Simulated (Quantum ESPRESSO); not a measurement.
**Constrained canting in MnAu**

Aim: the energy of MnAu as two sets of moments turn from parallel to opposed.

Method: PBE; plane waves with GBRV 1.5 PBE potentials, no spin-orbit coupling, in Quantum ESPRESSO 7.5.

## 1. Starting point

It takes space group Pm-3m (No. 221, cubic). Conventional cell: a = 3.208 Å, b = 3.208 Å, c = 3.208 Å, α = 90.00°, β = 90.00°, γ = 90.00°. Nearest to Mn lie 8 Au at 2.78 Å. Au has 8 Mn at 2.78 Å nearest. Farther neighbours are not listed.

The cell comes from Materials Project 2023-11-01, a database of computed structures, and need not be the stable phase.

## 2. The collinear order that defines the sublattices

Typed as antiferro q=(1/2,1/2,1/2) +-. The wavevector q is in fractions of the reciprocal vectors of the crystal's primitive cell, as the cells of these inputs are built from it; moments change sign between cells as cos(2π q·R).

The input, pw.in:

```
&CONTROL
  calculation = 'scf'
  prefix = 'pwscf'
  outdir = './tmp'
  pseudo_dir = './pseudo'
  disk_io = 'nowf'
/
&SYSTEM
  ibrav = 0
  celldm(1) = 8
  nat = 4
  ntyp = 3
  ecutwfc = 34
  ecutrho = 238
  nbnd = 35
  occupations = 'smearing'
  smearing = 'fd'
  degauss = 0.00734986
  nspin = 2
  starting_magnetization(1) = 0.2333
  starting_magnetization(2) = -0.2333
  starting_magnetization(3) = 0
/
&ELECTRONS
  conv_thr = 4d-08
  electron_maxstep = 150
  mixing_beta = 0.1
/
ATOMIC_SPECIES
Mn1    54.9380 mn_pbe_v1.5.uspp.F.UPF
Mn2    54.9380 mn_pbe_v1.5.uspp.F.UPF
Au    196.9666 au_pbe_v1.uspp.F.UPF
CELL_PARAMETERS alat
   1.5154460565895    0.0000000000000    0.0000000000000
   0.7577230282948    0.7577230282948    0.0000000000000
   0.7577230282948    0.0000000000000    0.7577230282948
ATOMIC_POSITIONS crystal
Mn1     0.7500000000    0.5000000000    0.5000000000
Mn2     0.2500000000    0.5000000000    0.5000000000
Au      0.0000000000    0.0000000000    0.0000000000
Au      0.5000000000    0.0000000000    0.0000000000
K_POINTS automatic
3 6 6 0 0 0
```

The run is started by

```sh
> OMP_NUM_THREADS=1 mpirun -n 4 pw.x -nk 4 -in pw.in > pw.out
```

The program printed:

```text
Program PWSCF v.7.5 starts

     Message from routine setup:
     using ibrav=0 with symmetry is DISCOURAGED, use correct ibrav instead

     K-points division:     npool     =       4
     Subspace diagonalization in iterative solution of the eigenvalue problem:

     G-vector sticks info
     --------------------
     sticks:   dense  smooth     PW     G-vecs:    dense   smooth      PW
     Sum        1389     793    249                27581    11935    2109

     Using Slab Decomposition

     bravais-lattice index     =            0
     lattice parameter (alat)  =       8.0000  a.u.
     unit-cell volume          =     445.4833 (a.u.)^3
     number of atoms/cell      =            4
     number of atomic types    =            3
     number of electrons       =        52.00
     number of Kohn-Sham states=           35
     kinetic-energy cutoff     =      34.0000  Ry
     charge density cutoff     =     238.0000  Ry
     scf convergence threshold =      4.0E-08
     mixing beta               =       0.1000
     number of iterations used =            8  plain     mixing
     Exchange-correlation= SLA  PW   PBE  PBE
                           (   1   4   3   4   0   0   0)

     celldm(1)=   8.000000  celldm(2)=   0.000000  celldm(3)=   0.000000
     celldm(4)=   0.000000  celldm(5)=   0.000000  celldm(6)=   0.000000

     crystal axes: (cart. coord. in units of alat)
               a(1) = (   1.515446   0.000000   0.000000 )
               a(2) = (   0.757723   0.757723   0.000000 )
               a(3) = (   0.757723   0.000000   0.757723 )

     reciprocal axes: (cart. coord. in units 2 pi/alat)
               b(1) = (  0.659872 -0.659872 -0.659872 )
               b(2) = (  0.000000  1.319743  0.000000 )
               b(3) = (  0.000000  0.000000  1.319743 )

     PseudoPot. # 1 for Mn read from file:
     mn_pbe_v1.5.uspp.F.UPF
     Pseudo is Ultrasoft + core correction, Zval = 15.0
     Generated by new atomic code, or converted to UPF format
     Using radial grid of  859 points,  6 beta functions with:
                l(1) =   0
                l(2) =   0
                l(3) =   1
                l(4) =   1
                l(5) =   2
                l(6) =   2
     Q(r) pseudized with  8 coefficients,  rinner =    0.950   0.950   0.950
                                                       0.950   0.950

     PseudoPot. # 2 for Mn read from file:
     mn_pbe_v1.5.uspp.F.UPF
     Pseudo is Ultrasoft + core correction, Zval = 15.0
     Generated by new atomic code, or converted to UPF format
     Using radial grid of  859 points,  6 beta functions with:
                l(1) =   0
                l(2) =   0
                l(3) =   1
                l(4) =   1
                l(5) =   2
                l(6) =   2
     Q(r) pseudized with  8 coefficients,  rinner =    0.950   0.950   0.950
                                                       0.950   0.950

     PseudoPot. # 3 for Au read from file:
     au_pbe_v1.uspp.F.UPF
     Pseudo is Ultrasoft + core correction, Zval = 11.0
     Generated by new atomic code, or converted to UPF format
     Using radial grid of  985 points,  7 beta functions with:
                l(1) =   0
                l(2) =   0
                l(3) =   1
                l(4) =   1
                l(5) =   2
                l(6) =   2
                l(7) =   3
     Q(r) pseudized with  6 coefficients,  rinner =    1.900   1.900   1.900
                                                       1.900   1.900   1.900
                                                       1.900

     atomic species   valence    mass     pseudopotential
     Mn1              15.00    54.93800     Mn( 1.00)
     Mn2              15.00    54.93800     Mn( 1.00)
     Au               11.00   196.96660     Au( 1.00)

     Starting magnetic structure
     atomic species   magnetization
     Mn1             0.233
     Mn2            -0.233
     Au              0.000

     48 Sym. Ops., with inversion, found (24 have fractional translation)

   Cartesian axes

     site n.     atom                  positions (alat units)
         1        Mn1    tau(   1) = (   1.8943076   0.3788615   0.3788615  )
         2        Mn2    tau(   2) = (   1.1365845   0.3788615   0.3788615  )
         3        Au     tau(   3) = (   0.0000000   0.0000000   0.0000000  )
         4        Au     tau(   4) = (   0.7577230   0.0000000   0.0000000  )

     number of k points=    10  Fermi-Dirac smearing, width (Ry)=  0.0073
                       cart. coord. in units 2pi/alat
        k(    1) = (   0.0000000   0.0000000   0.0000000), wk =   0.0092593
        k(    2) = (   0.0000000   0.0000000   0.2199572), wk =   0.0555556
        k(    3) = (   0.0000000   0.0000000   0.4399145), wk =   0.0555556
        k(    4) = (   0.0000000   0.0000000  -0.6598717), wk =   0.0277778
        k(    5) = (   0.0000000   0.2199572   0.2199572), wk =   0.1111111
        [... 5 further k-points ...]

     Dense  grid:    27581 G-vectors     FFT dimensions: (  60,  45,  45)

     Smooth grid:    11935 G-vectors     FFT dimensions: (  48,  32,  32)

     Check: negative core charge=   -0.000020
     Generating pointlists ...
     new r_m :   0.2707 (alat units)  2.1655 (a.u.) for type    1
     new r_m :   0.2707 (alat units)  2.1655 (a.u.) for type    2
     new r_m :   0.2707 (alat units)  2.1655 (a.u.) for type    3

     Initial potential from superposition of free atoms

     starting charge      50.9996, renormalised to      52.0000
     Starting wfcs are   44 randomized atomic wfcs

     Self-consistent Calculation

     iteration #  1     ecut=    34.00 Ry     beta= 0.10
     Davidson diagonalization with overlap
     ethr =  1.00E-02,  avg # of iterations =  2.1

     total energy              =    -652.52085079 Ry
     estimated scf accuracy    <       1.18208138 Ry

     total magnetization       =     0.00 Bohr mag/cell
     absolute magnetization    =     7.32 Bohr mag/cell

     iteration #  2     ecut=    34.00 Ry     beta= 0.10
     Davidson diagonalization with overlap
     ethr =  2.27E-03,  avg # of iterations =  1.0

     total energy              =    -652.24846584 Ry
     estimated scf accuracy    <       0.65350380 Ry

     total magnetization       =     0.00 Bohr mag/cell
     absolute magnetization    =     7.49 Bohr mag/cell

     iteration #  3     ecut=    34.00 Ry     beta= 0.10
     Davidson diagonalization with overlap
     ethr =  1.26E-03,  avg # of iterations =  2.0

     total energy              =    -652.39474780 Ry
     estimated scf accuracy    <       0.02275604 Ry

     total magnetization       =    -0.00 Bohr mag/cell
     absolute magnetization    =     7.92 Bohr mag/cell

     [... further iterations left out ...]

     iteration # 13     ecut=    34.00 Ry     beta= 0.10
     Davidson diagonalization with overlap
     ethr =  2.41E-08,  avg # of iterations =  2.5

     total energy              =    -652.41090515 Ry
     estimated scf accuracy    <       0.00000072 Ry

     total magnetization       =     0.00 Bohr mag/cell
     absolute magnetization    =     8.31 Bohr mag/cell

     iteration # 14     ecut=    34.00 Ry     beta= 0.10
     Davidson diagonalization with overlap
     ethr =  1.39E-09,  avg # of iterations =  3.5

     total energy              =    -652.41090176 Ry
     estimated scf accuracy    <       0.00001372 Ry

     total magnetization       =    -0.00 Bohr mag/cell
     absolute magnetization    =     8.31 Bohr mag/cell

     iteration # 15     ecut=    34.00 Ry     beta= 0.10
     Davidson diagonalization with overlap
     ethr =  1.39E-09,  avg # of iterations =  4.0

     total energy              =    -652.41090632 Ry
     estimated scf accuracy    <       0.00000010 Ry

     total magnetization       =    -0.00 Bohr mag/cell
     absolute magnetization    =     8.31 Bohr mag/cell

     iteration # 16     ecut=    34.00 Ry     beta= 0.10
     Davidson diagonalization with overlap
     ethr =  1.97E-10,  avg # of iterations =  2.0

     Magnetic moment per site  (integrated on atomic sphere of radius R)
     atom   1 (R=0.271)  charge= 13.5932  magn=  3.9124
     atom   2 (R=0.271)  charge= 13.5932  magn= -3.9124
     atom   3 (R=0.271)  charge=  9.1156  magn=  0.0000
     atom   4 (R=0.271)  charge=  9.1156  magn=  0.0000

     End of self-consistent calculation

     [... lines left out ...]
     the Fermi energy is    14.8757 ev

!    total energy              =    -652.41091231 Ry
     estimated scf accuracy    <          1.5E-09 Ry
     smearing contrib. (-TS)   =      -0.00697430 Ry
     internal energy E=F+TS    =    -652.40393801 Ry

     The total energy is F=E-TS. E is the sum of the following terms:
     one-electron contribution =    -205.85940706 Ry
     hartree contribution      =     142.42800642 Ry
     xc contribution           =    -177.75902282 Ry
     ewald contribution        =    -411.21351455 Ry

     total magnetization       =    -0.00 Bohr mag/cell
     absolute magnetization    =     8.31 Bohr mag/cell

     convergence has been achieved in  16 iterations

=------------------------------------------------------------------------------=
   JOB DONE.
=------------------------------------------------------------------------------=
```

Wall time 17 s (4 MPI ranks of Arm Neoverse V1, shared host); peak memory 0.48 GiB.

Spin moment in the atom's sphere by atom:

| atom | spin moment in the atom's sphere (μB) |
| --- | --- |
| Mn1 | 3.91 |
| Mn2 | -3.91 |
| Au3 | 0.00 |
| Au4 | 0.00 |

Read from the output:

* smearing term TS: 0.09489 eV
* magnetization: 0 μB
* absolute magnetization: 8.306 μB
* final state: antiferromagnetic

## 3. The parallel state in the same cell

This run has no penalty. It is needed because the penalty of the later runs acts on every atom: an induced moment is typed with its parallel value times cos(θ/2) along z and its opposed value times sin(θ/2) along x, rounded to 0.01 μB.

The input, pw.in:

```
&CONTROL
  calculation = 'scf'
  prefix = 'pwscf'
  outdir = './tmp'
  pseudo_dir = './pseudo'
  disk_io = 'nowf'
/
&SYSTEM
  ibrav = 0
  celldm(1) = 8
  nat = 4
  ntyp = 2
  ecutwfc = 34
  ecutrho = 238
  nbnd = 39
  occupations = 'smearing'
  smearing = 'fd'
  degauss = 0.00734986
  nspin = 2
  starting_magnetization(1) = 0.2333
  starting_magnetization(2) = 0
/
&ELECTRONS
  conv_thr = 4d-08
  electron_maxstep = 150
  mixing_beta = 0.1
/
ATOMIC_SPECIES
Mn     54.9380 mn_pbe_v1.5.uspp.F.UPF
Au    196.9666 au_pbe_v1.uspp.F.UPF
CELL_PARAMETERS alat
   1.5154460565895    0.0000000000000    0.0000000000000
   0.7577230282948    0.7577230282948    0.0000000000000
   0.7577230282948    0.0000000000000    0.7577230282948
ATOMIC_POSITIONS crystal
Mn      0.7500000000    0.5000000000    0.5000000000
Mn      0.2500000000    0.5000000000    0.5000000000
Au      0.0000000000    0.0000000000    0.0000000000
Au      0.5000000000    0.0000000000    0.0000000000
K_POINTS automatic
3 6 6 0 0 0
```

The program printed:

```text
     [... lines left out ...]
Program PWSCF v.7.5 starts
     [... lines left out ...]
     number of atoms/cell      =            4
     [... lines left out ...]
     number of electrons       =        52.00
     number of Kohn-Sham states=           39
     kinetic-energy cutoff     =      34.0000  Ry
     charge density cutoff     =     238.0000  Ry
     scf convergence threshold =      4.0E-08
     [... lines left out ...]
     48 Sym. Ops., with inversion, found
     [... lines left out ...]
     number of k points=    10  Fermi-Dirac smearing, width (Ry)=  0.0073
     [... lines left out ...]
     iteration # 14     ecut=    34.00 Ry     beta= 0.10
     [... lines left out ...]
     Magnetic moment per site  (integrated on atomic sphere of radius R)
     atom   1 (R=0.271)  charge= 13.5964  magn=  3.9075
     atom   2 (R=0.271)  charge= 13.5964  magn=  3.9075
     atom   3 (R=0.271)  charge=  9.1196  magn=  0.0885
     atom   4 (R=0.271)  charge=  9.1197  magn=  0.0884
     [... lines left out ...]
     the Fermi energy is    14.8654 ev
!    total energy              =    -652.39600087 Ry
     estimated scf accuracy    <       0.00000002 Ry
     smearing contrib. (-TS)   =      -0.00774763 Ry
     [... lines left out ...]
     total magnetization       =     8.18 Bohr mag/cell
     absolute magnetization    =     8.47 Bohr mag/cell
     convergence has been achieved in  14 iterations
```

Wall time 14 s (4 MPI ranks); peak memory 0.4 GiB; 55 s of CPU time.

Spin moment in the atom's sphere by atom:

| atom | spin moment in the atom's sphere (μB) |
| --- | --- |
| Mn1 | 3.91 |
| Mn2 | 3.91 |
| Au3 | 0.09 |
| Au4 | 0.09 |

This step gave:

| Property | Result |
| --- | --- |
| smearing term TS | 0.1054 eV |
| magnetization | 8.175 μB |
| absolute magnetization | 8.466 μB |
| final state | ferromagnetic |

(Part 1 of 2 ends here.)

[Logs and program files are shortened in this print: banners, set-up blocks, solver, clock and traceback lines can be left out without a mark of their own.]

[Logs are printed without paths, hosts, clocks, repeated set-up lines and the standing remarks that a program may print on its own settings, such as how far it seeks lower states.]

[Hosts, paths, dates, database ids (printed as entryN), source tags and the programs' standing remarks are cut or masked in the printed files.]

[Where a cell is said to come from a database of computed structures, the database is the Materials Project.]
